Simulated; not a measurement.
# V_N in AlN (F-43m), charge +2, part 2 of 2

One charge state (+2) of a vacancy in AlN (F-43m), run in a cell of 54 host atoms with 1 N taken out.

Plane-wave PAW DFT, r2SCAN; relaxation and single points of a defect supercell at fixed charge in a uniform background.

So far: Set-up; Geometry, r2SCAN.

## Step 3: Single point

Level of this step: plane-wave PAW DFT, r2SCAN; single point of a charged defect supercell on the structure relaxed with r2SCAN.

Defect states can disperse in a cell of this size, so the energy is taken again at a 2×2×2 shifted mesh, on the relaxed structure. This run also reports how far each state near the gap is spread, and the spin density at the nuclei.

The sampling is now a 2×2×2 shifted mesh.

qp2_M1.point/input.yaml

```yaml
crystal:
  checkpoint: "../qp2_M1.relax.run"
  host: checkpoint
total_charge: 2
basis:
  ecutwfc: 500
  xc_grid: 2
hamiltonian:
  xc: r2scan
kpoints:
  mp_grid: { grid: [2, 2, 2], shift: [0.5, 0.5, 0.5] }
magnetization:
  spin_polarized: true
  initial_magnetization: 1
  spin_locking: { lock_magnetization: hard }
scf:
  occupations: { method: fermi_dirac, width: 0.01 }
  max_iter: 60
output:
  forces: true
  eigenvalues: true
  charged_corrections:
    epsilon: 4.64
    static_epsilon: 8.52
    defect_position: [0.416667, 0.416667, 0.416667]
  eigenstates: { localisation: true }
  populations: true
  efg: {}
checkpoint:
  read: "../qp2_M1.relax.run"
  write: "../qp2_M1.point.run"
  compress: false
  write_wavefunctions: false
  write_every: 100000
```

On the command line:

```
$ dft run input.yaml --threads 4 --pin off --max-ram 7536MiB --backend cpu --events-out ev --progress --plain --runs-dir out
```

Numbers of over 12 decimals in the logs are rounded to 6 here.

Output:

```text
[...]
crystal.checkpoint: the structure is that of <dir>, a `relax` run, at its step 9: its result, under r2scan at a charge of 2 e; 53 atoms read, 0 with a starting moment; crystal.structure_sha256 for this input is
[...]
Crystal: 53 atoms, lattice volume = 563.217 Å³
Basis set: ecut = 500 eV, 14331 PW (Γ), exchange–correlation on 144×144×144 points (8 copies of the dense FFT grid, shifted against one another)
Bands: 158, of which v1, the nominal top of the filled ones, is band 105 counted from 1 (104 counted from 0)
Symmetry: 1 space group operations
[...]
k-points: 4 of 8 (time reversal used)
[...]
Stability of the state it starts from, as read at its close in the collinear treatment: not read, because the mixer in use, unlike msr1, does not test its closes by its own steps (another_mixer); its run was given moments
Starting moments: Σ|m| = 1 μB on 53 of 53 sites; this step starts from the density that it was given
[...]
SCF iter  10: F=-24694.822783 eV  HF=-24694.822783 eV  |F-HF|=3.40e-9  |Δ(HF+E_count)|=   5.98e-9  Δρ=9.39e-7 (↑9.39e-7 ↓9.34e-7)  dr2=1.30e-8  dr2_τ=1.41e-10  dr2_m=1.55e-10  M=1.000 μB ∫|m|=1.087 μB  ethr=1.80e-11  ⟨swp⟩=3.0  Hψ=2315  notcnv=0
SCF 1 converged in 10 iterations: F = -24694.822783 eV  dr2 = 1.30e-8
[...]
this state was not tested for a lower state beside it, because the mixer in use, unlike msr1, does not test its closes by its own steps (another_mixer; see scf.mixing.algorithm and scf.lower_state_search)
SCF converged after 10 iterations
Magnetization: 1.0000 μB (105.0000 up, 104.0000 down)
Absolute magnetization: 1.0914 μB (∫|ρ↑−ρ↓|, with the PAW one-centre terms)
[...]
Per-site moments (μB) at R_I (Å): [(-1.9889816474749557e-5, 0.778931), (0.000451719, 0.777684), (0.00147922, 0.777791), [... 50 left out ...]
Free energy (F): -24694.822783 eV
[...]
Internal energy: -24694.822783 eV  (E = F + TS)
E sigma→0 (E₀):  -24694.822783 eV
Fermi energy:    7.769729 (↑ 8.981327, ↓ 7.443181) eV
[...]
--- Forces (eV/Å), atoms counted from 1 ---
  atom   1  Al     0.03578500     0.03949868     0.03459401
  atom   2  N     -0.04469386    -0.04366017    -0.04576790
  [... 7 atoms left out ...]
  atom  10  N      0.01788023    -0.04987775    -0.04767577
  [... 5 atoms left out ...]
  atom  16  N     -0.04206038    -0.02349403    -0.01617766
  [... 5 atoms left out ...]
  atom  22  N     -0.04926121     0.01878991    -0.05065212
  [... 3 atoms left out ...]
  atom  26  N     -0.05035667    -0.04966605     0.01704140
  atom  27  Al     0.05666693     0.05680111     0.05533762
  atom  28  Al     0.00474323     0.00477031     0.05208192
  [... 2 atoms left out ...]
  atom  31  N     -0.01578961    -0.02159663    -0.04468976
  atom  32  Al     0.00029989     0.05268219     0.00042991
  [... 10 atoms left out ...]
  atom  43  N     -0.02408672    -0.01608227    -0.04089427
  atom  44  Al     0.05050965     0.00282631     0.00255820
  [... 9 atoms left out ...]
  max |Σ_I F_I| component: 9.71e-2 eV/Å
--- PAW observables at the nuclei: V_zz in 10²¹ V/m², potentials from the cell's mean, atoms counted from 1 ---
  [... 18 lines on atoms farther from the defect left out ...]
  atom  10  N  V_zz =    +1.009686   η = 0.6538   by run symmetry: allowed
            electrostatic potential = -516.217912 V   contact ρ = 1409.245775 e/Å³   contact ρ_s (e/Å³): all electrons +0.077495, valence +0.105277
  [... 10 lines on atoms farther from the defect left out ...]
  atom  16  N  V_zz =    +0.983659   η = 0.6712   by run symmetry: allowed
[...]
atom  22  N  V_zz =    +1.010625   η = 0.6528   by run symmetry: allowed
[...]
atom  26  N  V_zz =    +1.010219   η = 0.6520   by run symmetry: allowed
[...]
atom  27  Al V_zz =    +7.732729   η = 0.0004   by run symmetry: allowed
[...]
atom  28  Al V_zz =    +7.588730   η = 0.0206   by run symmetry: allowed
[...]
atom  31  N  V_zz =    +0.983776   η = 0.6709   by run symmetry: allowed
[...]
atom  32  Al V_zz =    +7.593756   η = 0.0201   by run symmetry: allowed
[...]
atom  43  N  V_zz =    +0.985372   η = 0.6695   by run symmetry: allowed
[...]
atom  44  Al V_zz =    +7.591273   η = 0.0198   by run symmetry: allowed
[...]
--- Charged-cell corrections in eV (Makov–Payne, q = +2.000 e, ε = 4.640 of the electrons, 8.520 with the ions) ---
[...]
E_corr1          = +2.170758  (monopole, q²α_M/2εL)
  F Makov-Payne    = n/a  (the rows are of the electrons' constant alone; dft place-levels tells what screens the charge)
[...]
--- Band table (eV; the first three rows and the last of 8) ---
[...]
[... further k-points left out ...]
--- Löwdin populations: 53 sites ---
  site symbol       q [e]    m [muB]
     0     Al      1.8507    -0.0000
     1      N      6.0380     0.0005
  [... 7 atoms left out ...]
     9      N      6.0364     0.0263
  [... 5 atoms left out ...]
    15      N      6.0357     0.0271
  [... 5 atoms left out ...]
    21      N      6.0364     0.0262
  [... 3 atoms left out ...]
    25      N      6.0364     0.0263
    26     Al      1.9180     0.1520
    27     Al      1.9234     0.1578
  [... 2 atoms left out ...]
    30      N      6.0357     0.0271
    31     Al      1.9232     0.1575
  [... 10 atoms left out ...]
    42      N      6.0357     0.0271
    43     Al      1.9233     0.1577
  [... 9 atoms left out ...]
  spilling = 0.008358 (of n_electrons = 209.000000)
```

The job ended after 1.9 min (4 threads of Arm Neoverse V1, shared host; peak memory 2.9 GiB; 7.3 min of CPU time).

Under r2SCAN at a 2×2×2 shifted mesh the largest force component on this structure is 0.06 eV/Å.

From eigenstates.tsv, first k-point; energies on the run's zero. The participation number counts the atoms that a state is spread over, of 53; bands count from 0.

| spin | band | energy (eV) | occupation | participation | largest share on | share |
| --- | --- | --- | --- | --- | --- | --- |
| down | 98 | 6.197 | 1.00 | 26.7 | N47 | 0.07 |
| down | 99 | 6.199 | 1.00 | 29.9 | N6 | 0.05 |
| down | 100 | 6.285 | 1.00 | 28.2 | N41 | 0.05 |
| down | 101 | 6.285 | 1.00 | 28.2 | N47 | 0.06 |
| down | 102 | 6.534 | 1.00 | 23.6 | N47 | 0.07 |
| down | 103 | 6.534 | 1.00 | 23.6 | N14 | 0.07 |
| down | 104 | 8.345 | 0.00 | 10.1 | Al28 | 0.15 |
| down | 105 | 11.405 | 0.00 | 25.7 | Al27 | 0.13 |
| down | 106 | 11.621 | 0.00 | 37.4 | Al27 | 0.08 |
| down | 107 | 11.698 | 0.00 | 44.6 | Al32 | 0.05 |
| down | 108 | 11.698 | 0.00 | 44.6 | Al7 | 0.05 |
| up | 99 | 6.186 | 1.00 | 26.4 | N14 | 0.06 |
| up | 100 | 6.276 | 1.00 | 27.3 | N35 | 0.06 |
| up | 101 | 6.276 | 1.00 | 27.3 | N47 | 0.06 |
| up | 102 | 6.528 | 1.00 | 23.2 | N47 | 0.07 |
| up | 103 | 6.529 | 1.00 | 23.2 | N14 | 0.07 |
| up | 104 | 6.832 | 1.00 | 12.4 | Al28 | 0.13 |
| up | 105 | 11.064 | 0.00 | 13.1 | Al27 | 0.22 |
| up | 106 | 11.507 | 0.00 | 10.9 | Al28 | 0.21 |
| up | 107 | 11.507 | 0.00 | 10.9 | Al32 | 0.22 |
| up | 108 | 11.566 | 0.00 | 41.8 | Al27 | 0.05 |
| up | 109 | 11.710 | 0.00 | 44.0 | Al32 | 0.05 |

Under r2SCAN at the first k-point of a 2×2×2 shifted mesh, the highest filled state is spin up, spread over 12 of 53 atoms, and the lowest empty one, 1.51 eV above it, is spin down, spread over 10 of 53 atoms.

Valence electrons by atom (Löwdin), nearest atoms first, with the excess over far atoms of the same element, which can also hold differences between inequivalent host sites (the log counts sites from 0):

| atom | distance from the centre (Å) | electrons | excess |
| --- | --- | --- | --- |
| Al32 | 2.10 | 1.923 | 0.070 |
| Al44 | 2.11 | 1.923 | 0.070 |
| Al28 | 2.11 | 1.923 | 0.070 |
| Al27 | 2.11 | 1.918 | 0.065 |
| N26 | 3.08 | 6.036 | -0.008 |
| N10 | 3.08 | 6.036 | -0.008 |
| N31 | 3.08 | 6.036 | -0.009 |
| N16 | 3.08 | 6.036 | -0.009 |

The atoms' spheres hold 0.29 of the 1 μB, none over 0.03 μB.

Contact couplings A = (2/3) μ0 ge μB gN μN ρs / (2S h), for each element's most abundant magnetic isotope:

| atom | isotope | distance from the centre (Å) | contact spin density (e/Å³) | A (MHz) |
| --- | --- | --- | --- | --- |
| Al28 | 27Al | 2.11 | 0.164 | 28.4 |
| Al44 | 27Al | 2.11 | 0.164 | 28.3 |
| Al32 | 27Al | 2.10 | 0.163 | 28.1 |
| Al27 | 27Al | 2.11 | 0.153 | 26.4 |
| Al21 | 27Al | 4.76 | 0.0603 | 10.4 |
| Al9 | 27Al | 4.76 | 0.0602 | 10.4 |
| Al25 | 27Al | 4.76 | 0.0602 | 10.4 |
| Al3 | 27Al | 4.76 | 0.0554 | 9.6 |
| Al19 | 27Al | 4.76 | 0.0554 | 9.6 |
| Al7 | 27Al | 4.76 | 0.0553 | 9.6 |

From the caveats of place-levels on the r2SCAN run of this state at a 2×2×2 shifted mesh, each cut to its opening words:

- charge +2 (1 μB): it parts from the run at its places by a charge that spreads by about 1.5 Å along one vector (1.3 Å or more is wide), by its potential at epsilon 4.64, taken [...]
- charge +2 (1 μB): its alignment with the host at atomic sites is doubtful: the mean over the far sites moves by -0.2784 eV from their farther parts to their nearer, more than [...]
- charge +2 (1 μB): flagged: stability check not made

## Step 4: What came out

```json
{"charge": "+2", "total moment": "1.00 μB, locked in the input", "energy gained in the first finished relaxation of this state as set up": "2.34 eV, from the randomly displaced start", "largest displacement from the ideal sites": "0.22 Å", "atoms nearest to the centre": "Al 2.10, Al 2.11, Al 2.11, Al 2.11, N 3.08, N 3.08, N 3.08, N 3.08, N 3.08, N 3.09, N 3.09, N 3.09, N 3.09, N 3.09 Å", "correction by place-levels, image charge and alignment (r2SCAN)": "0.76 eV", "highest filled state at the first k-point": "spin up, spread over 12 of 53 atoms", "lowest empty state at the first k-point": "1.51 eV above it, spin down, spread over 10 of 53 atoms", "largest contact hyperfine coupling": "28 MHz (27Al, Al28)"}
```

At charge +2 the cell relaxes by 2.34 eV from its start (a figure that depends in part on that start) in its first finished relaxation; after the last one (r2SCAN) atoms stand up to 0.22 Å from the ideal sites; at the first k-point the highest filled state is spread over 12 of 53 atoms and the lowest empty one lies 1.51 eV above it. place-levels (r2SCAN) holds charge +2 at 1 μB, and puts (+3/+2) at -0.21 eV and (+2/+1) at 0.39 eV above the valence top, with a gap of 3.93 eV. The energy fell by 2.341 eV from the randomly displaced start; against the sites as typed, Al27 ends farthest off, by 0.22 Å, once the mean shift is taken out. Against a neutral run at the same places, place-levels reads the difference in charge as wide (1.48 Å where it is widest against the cell, wide from 1.31 Å); the carrier so read can be that of either run. What this leaves open: r2SCAN makes the gap too small and tends to spread out bound carriers.

[Logs are printed without paths, hosts, clocks, repeated set-up lines and the standing remarks that a program may print on its own settings, such as how far it seeks lower states.]

[Hosts, paths, dates, database ids (printed as entryN), source tags and the programs' standing remarks are cut or masked in the printed files.]

[A defect's name tells the site on which it was built; relaxed atoms can leave that site.]

[For some hosts the program warned that the k-mesh of the response run may be too coarse for force constants and the static dielectric constant; such warnings are not shown here.]
